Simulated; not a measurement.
## Magnetic state of EuMg2Sb2 from several starts

Wanted: the moments of EuMg2Sb2 and the energy of each order that was tried.

Main program and level: unnamed code; PBEsol with U = 6 eV on Eu f; plane-wave spin-polarised DFT, collinear, default PAW files, self-consistent single point.

**Measured values to reproduce.**

“A-type antiferromagnetic order in semiconducting EuMg2Sb2 single crystals” (2022, arxiv:2204.05261) reports for EuMg2Sb2, trigonal CaAl2Si2-type, by isothermal magnetization up to 5.5 T (flux-grown single crystal, 1.8 K): moment (saturation moment per Eu, both field directions) 7 ± 0.5 μB [field-induced saturation moment above the critical fields, not the zero-field ordered …].

## 1. The structure

The structure is trigonal, space group P-3m1 (No. 164). The conventional cell has a = 4.695 Å, b = 4.695 Å, c = 7.724 Å, α = 90.00°, β = 90.00°, γ = 120.00°. Nearest to Eu lie 6 Sb at 3.34 Å. Mg has 4 Sb at 2.86 to 2.92 Å nearest. Sb has 4 Mg at 2.86 to 2.92 Å and 3 Eu at 3.34 Å nearest. Farther neighbours are not listed.

Structure file:

```cif
data_structure
_symmetry_space_group_name_H-M 'P 1'
_symmetry_Int_Tables_number 1
_cell_length_a 4.6950
_cell_length_b 4.6950
_cell_length_c 7.7240
_cell_angle_alpha 90.000
_cell_angle_beta 90.000
_cell_angle_gamma 120.000
_cell_volume 147.45
loop_
_atom_site_label
_atom_site_type_symbol
_atom_site_fract_x
_atom_site_fract_y
_atom_site_fract_z
_atom_site_occupancy
Eu1 Eu 0.00000 0.00000 0.00000 1
Mg2 Mg 0.33333 0.66667 0.63080 1
Mg3 Mg 0.66667 0.33333 0.36920 1
Sb4 Sb 0.66667 0.33333 0.74710 1
Sb5 Sb 0.33333 0.66667 0.25290 1
```

## 2. Run 1 (ferro +)

The first start has every moment pointing the same way.

Input file input.yaml:

```yaml
crystal:
  lattice:
    - [4.695, 0.0, 0.0]
    - [-2.3475, 4.0659892708, 0.0]
    - [0.0, 0.0, 7.724]
  atoms:
    - { symbol: Eu, position: [0.0, 0.0, 0.0], spin: 7.0 }
    - { symbol: Mg, position: [0.3333333333, 0.6666666667, 0.6308] }
    - { symbol: Mg, position: [0.6666666667, 0.3333333333, 0.3692] }
    - { symbol: Sb, position: [0.6666666667, 0.3333333333, 0.7471] }
    - { symbol: Sb, position: [0.3333333333, 0.6666666667, 0.2529] }
magnetization:
  spin_polarized: true
kpoints:
  mp_grid: { grid: [10, 10, 6] }
hamiltonian:
  xc: pbesol
  hubbard:
    sites: [{ species: Eu, l: f, u_eff: 6.0 }]
    projectors: ortho-atomic
scf:
  occupations: { method: fermi_dirac, width: 0.1 }
  lower_state_search: "off"
checkpoint:
  write: ground.run
  compress: false
  write_wavefunctions: false
  write_every: 100000
```

Launch:

```sh
$ dft run input.yaml --threads 4 --pin off --max-ram 8192MiB --backend cpu --events-out ev --progress --plain --runs-dir out
```

Planned after this: run 2 (antiferro q=(0,1/2,0) +−); ranking. Settings of the main run: cutoff 420 eV, 10×10×6 k-mesh, Fermi-Dirac occupations, smearing width 0.1 eV, search for lower states off, start orbitals atoms, PAW set soft 2.

Before running: what should come out for the largest site moment in that state and net moment a cell in that state?

The site moments add up to 6.89 μB, near the cell's 7.00 μB; the rest lies between the atoms. Of the runs that finished, the ferromagnetic state from the start «ferro +» lies lowest, with moments up to 6.95 μB, 0.32 meV a magnetic atom below the next, an antiferromagnetic state. The two lowest states lie so close that the mesh, the functional or spin–orbit coupling could swap them.

- lowest state found: ferromagnetic (started as ferro +)
- largest site moment in that state: 6.95 μB
- net moment a cell in that state: 7 μB
- next state: antiferromagnetic, 0.325 meV a magnetic atom higher

The moments on Eu change by no more than 1 % between the orders, so they keep their size. These are free energies at a smearing of 0.1 eV; extrapolated to zero width the step to the next state is 0.140 meV a magnetic atom.

Comparison with the measured values:

| quantity | measured | PBEsol with U = 6 eV on Eu f |
| --- | --- | --- |
| moment (net of the parallel state, a Eu) (μB) | 7 | 7.00 (+0.0 %) |

Measured values from arxiv:2204.05261 (2022).

Verdict: The moment matches within 0.05 %. No cell relaxation is part of this session.

Wall times in the study that this comes from, which may hold more runs than are used here (SCF, PBEsol+U, spin-polarised, EuMg2Sb2, cutoff 420 eV), all on 4 threads of Arm Neoverse V1, shared host:

| atoms | k-mesh | wall time |
| --- | --- | --- |
| 5 | 10×10×6 | 24 s |
| 10 | 10×5×6 | 2.3 min |

[Logs and program files are shortened in this print: banners, set-up blocks, solver, clock and traceback lines can be left out without a mark of their own.]

[Logs are printed without paths, hosts, clocks, repeated set-up lines and the standing remarks that a program may print on its own settings, such as how far it seeks lower states.]

[Hosts, paths, dates, database ids (printed as entryN), source tags and the programs' standing remarks are cut or masked in the printed files.]

[Where a cell is said to come from a database of computed structures, the database is the Materials Project.]
